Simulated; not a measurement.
# KMgH3 (Pm-3m): a band-gap study from LDA to G0W0 at the band limit, part 3 of 3

Aim: a best estimate of the quasiparticle gap of KMgH3 (Pm-3m), with each correction and its cost laid out.

Density functionals, hybrids, G0W0, plane waves, PAW. Known limits of the many-body steps: not at the basis limit; coarse k mesh.

So far. Step 10 (G0W0@HSE06, 4×4×4 mesh, 194 empty bands, screening to …): Against the run with 4×4×4 mesh, 194 empty bands, screening to 120 eV on LDA, the gap moves by +0.82 eV, while the start moved by +1.41 eV. Step 11 (G0W0@LDA, 4×4×4 mesh, 194 empty bands, screening to 120 …): Against the run with 4×4×4 mesh, 194 empty bands, screening to 120 eV, the gap moves by +0.02 eV.

In doubt: masses and optical values from hybrid runs of this build are listed as unsure (step 10), which bears on the screening that GW takes from such a start.

**12. G0W0@LDA, 4×4×4 mesh, 194 empty bands, screening to 120 eV, hard PAW files**

Level of this step: G0W0 on LDA, plane waves, PAW.

Other atomic data (hard PAW) test the pseudisation: the cutoff goes from 420 to 800 eV, with the same valence electrons.

input.yaml

```yaml
crystal:
  lattice:
    - [4.025, 0.0, 0.0]
    - [0.0, 4.025, 0.0]
    - [0.0, 0.0, 4.025]
  atoms:
    - { symbol: K, position: [0.0, 0.0, 0.0] }
    - { symbol: Mg, position: [0.5, 0.5, 0.5] }
    - { symbol: H, position: [0.0, 0.5, 0.5] }
    - { symbol: H, position: [0.5, 0.0, 0.5] }
    - { symbol: H, position: [0.5, 0.5, 0.0] }
kpoints:
  mp_grid: { grid: [4, 4, 4] }
hamiltonian:
  xc: lda
  pseudopotentials: { kind: paw, source: dft }
scf:
  occupations: { method: fixed }
gw:
  n_empty_bands: 194
  ecut_chi: 120
  qp_bands: [v2, c2]
  qp_kpoints: band_edges
  screening: { model: contour_deformation }
```

Run with:

```console
$ dft run input.yaml --threads 3 --pin off --max-ram 92160MiB --backend cuda --events-out ev --progress --plain --runs-dir out --devices 1 --max-vram 13GiB
```

Numbers of over 12 decimals in the logs are rounded to 6 here.

What it wrote:

```text
GPUs: using 1 of 1 available (devices: 1).
[...]
GPU FFT provider: cuFFT
GPU libraries: cuBLAS 13.8.2, cuFFT 12.4.0, cuSOLVER 12.3.4
Crystal: 5 atoms, lattice volume = 65.208 Å³
Basis set: ecut = 800 eV, 3407 PW (Γ)
Bands: 16, of which v1, the nominal top of the filled ones, is band 11 counted from 1 (10 counted from 0)
Symmetry: 48 space group operations
[...]
k-points: 10 of 64
[...]
1    13      8.2356    -4.8331    -4.0881    -9.9395  0.7965     9.2702     9.2539  root
[...]
9    10      0.7938   -14.5702     2.6042   -10.6161  0.7430    -0.5974    -0.5560  root
     9    11      0.7938   -14.5702     2.6042   -10.6161  0.7430    -0.5974    -0.5560  root
     9    12      5.0115    -5.8750    -3.4753   -10.2058  0.8074     5.8747     5.8670  root
     9    13      8.3104    -4.4477    -3.9978    -9.2827  0.7988     9.1590     9.1475  root
[key lines of the parts left out:]
SCF converged after 7 iterations
Free energy (F): -3446.131044 eV
Fermi energy:    2.953250 eV
```

The job ended after 14 s (1 × NVIDIA H100 80GB HBM3 (shared by 6 runs) with 3 threads of AMD EPYC 7R13 (Zen 3), shared host; peak memory 1.2 GiB).

Numbers from this step:

* bands summed: 205
* RPA ε∞ on this mesh (eigenvalues): 3.566, 3.566, 3.566
* plane waves in the screening matrix: 179
* G0W0 gap on the mesh: 4.295 eV
* k of the valence top: 0, 0, -0.5
* k of the conduction bottom: -0.5, -0.5, -0.5
* starting gap on the mesh: 2.058 eV
* least direct G0W0 gap on the computed points: 6.423 eV

Against the run with 4×4×4 mesh, 194 empty bands, screening to 120 eV, the gap moves by +0.001 eV.

**13. G0W0@r2SCAN, 4×4×4 mesh, 194 empty bands, screening to 120 eV**

This step: G0W0 on r2SCAN, plane waves, PAW.

input.yaml: that of step 12 with these lines changed.

```diff
@@ -14,4 +14,3 @@
 hamiltonian:
-  xc: lda
-  pseudopotentials: { kind: paw, source: dft }
+  xc: r2scan
 scf:
```

What it wrote:

```text
GPUs: using 1 of 1 available (devices: 1).
[...]
GPU FFT provider: cuFFT
GPU libraries: cuBLAS 13.8.2, cuFFT 12.4.0, cuSOLVER 12.3.4
Crystal: 5 atoms, lattice volume = 65.208 Å³
Basis set: ecut = 500 eV, 1647 PW (Γ), exchange–correlation on 120×120×120 points (64 copies of the dense FFT grid, shifted against one another)
Bands: 16, of which v1, the nominal top of the filled ones, is band 11 counted from 1 (10 counted from 0)
[...]
1    13      9.0178    -4.5921    -3.7277    -9.0790  0.8207     9.7840     9.7770  root
[...]
9    10      0.6720   -14.9580     2.4548   -11.1181  0.7698    -0.7470    -0.7131  root
     9    11      0.6720   -14.9580     2.4548   -11.1181  0.7698    -0.7470    -0.7131  root
     9    12      5.8397    -5.4158    -3.2622    -9.2257  0.8292     6.3900     6.3874  root
     9    13      9.0585    -4.1788    -3.6476    -8.3899  0.8231     9.6258     9.6220  root
[key lines of the parts left out:]
SCF converged after 6 iterations
Free energy (F): -3518.514678 eV
Fermi energy:    2.729329 eV
```

It took 12 s on 1 × NVIDIA H100 80GB HBM3 (shared by 6 runs) with 3 threads; peak memory 1.2 GiB.

Numbers from this step:

- bands summed: 205
- RPA ε∞ on this mesh (eigenvalues): 2.950, 2.950, 2.950
- plane waves in the screening matrix: 179
- G0W0 gap on the mesh: 4.926 eV
- k of the valence top: 0, 0, -0.5
- k of the conduction bottom: -0.5, -0.5, -0.5
- starting gap on the mesh: 3.110 eV
- least direct G0W0 gap on the computed points: 7.101 eV

Against the run with 4×4×4 mesh, 194 empty bands, screening to 120 eV on HSE06, the gap moves by −0.19 eV, while the start moved by −0.36 eV.

**14. The ladder**

Times are wall times on 1 × NVIDIA H100 80GB HBM3 (shared by 6 runs) with 3 threads of AMD EPYC 7R13 (Zen 3), shared host, good to a factor of about two. G0W0 rows are gaps on the mesh, lowered by the amount that the mesh misses the start's edges, a rough step that assumes the same correction there.

| level | gap (eV) | least direct gap (eV) | time |
| --- | --- | --- | --- |
| LDA | 2.06 | 4.22 | 7.5 s |
| r2SCAN | 3.11 | 5.17 | 6.5 s |
| HSE06 | 3.47 | 5.71 | 12 s |
| PBE0 | 4.19 | 6.47 | 19 s |
| G0W0@LDA (68 empty bands) | 4.14 | - | 4.1 s |
| G0W0@LDA (194 empty bands) | 4.29 | - | 6.9 s |
| G0W0@LDA (418 empty bands) | 4.38 | - | 14 s |
| G0W0@HSE06 (194 empty bands) | 5.11 | - | 13 s |
| G0W0@LDA (194 empty bands, plasmon pole) | 4.32 | - | 12 s |
| G0W0@LDA (194 empty bands, hard PAW) | 4.29 | - | 14 s |
| G0W0@r2SCAN (194 empty bands) | 4.93 | - | 12 s |

**15. Adding up the best estimate**

| term | eV | running total (eV) |
| --- | --- | --- |
| G0W0 on the mesh, top rung | 4.381 | 4.381 |
| to the limit, by a line in one over the bands through the two top rungs | +0.080 | 4.460 |

Changes that are not added in, each against a run with equal bands and cutoff:

```csv
change,eV
start HSE06,+0.82
plasmon pole in place of full frequency,+0.02
hard PAW files,+0.001
start r2SCAN,+0.63
```

**16. Results**

```yaml
lda_gap: 2.06 eV, indirect
hse06: 3.47 eV
pbe0: 4.19 eV
g0w0_top_rung_on_the_mesh: 4.38 eV
best_estimate_g0w0_lda: 4.46 eV
gw_settings_of_the_top_rung: 4×4×4 mesh, 418 empty bands, screening to 200 eV
known_limits: one-shot GW, static lattice; one k mesh, untested; coarse k mesh
```

**Reading.** The best estimate for G0W0@LDA is 4.46 eV, indirect by LDA, against 2.06 eV at the start. The pair of rungs below gives a limit −0.07 eV away. Of the changes left open the largest, +0.82 eV, comes from starting at HSE06. Among the functionals PBE0 comes nearest: −0.27 eV from the estimate. The RPA ε∞ on the GW mesh averages 3.6 against 3.8 from perturbation theory, which takes a denser mesh of its own and holds the xc response as well. All runs took 2.3 min, 56 % of it in G0W0. The 4×4×4 mesh is coarse for this cell (its supercell is 16 Å along the shortest edge). The RPA ε∞ on it, from the LDA start, is 3.57; such meshes misread the long-range screening, most where the gap is narrow. This is the ideal cubic cell; many perovskites, halides above all, are cubic only on average, and local tilts or off-centring can widen the gap.

[Paths, hosts, dates, memory and timing lines, banners, echoed tables and standing remarks are left out of the program output.]

[Logs are printed without paths, hosts, clocks, repeated set-up lines and the standing remarks that a program may print on its own settings, such as how far it seeks lower states.]

[Runs of the session that timed out or met a known fault of the program may be left out.]

[Cells called generated may have been cut or substituted from an entry of the Crystallography Open Database or the Materials Project.]

[Hosts, paths, dates, database ids (printed as entryN), source tags and the programs' standing remarks are cut or masked in the printed files.]
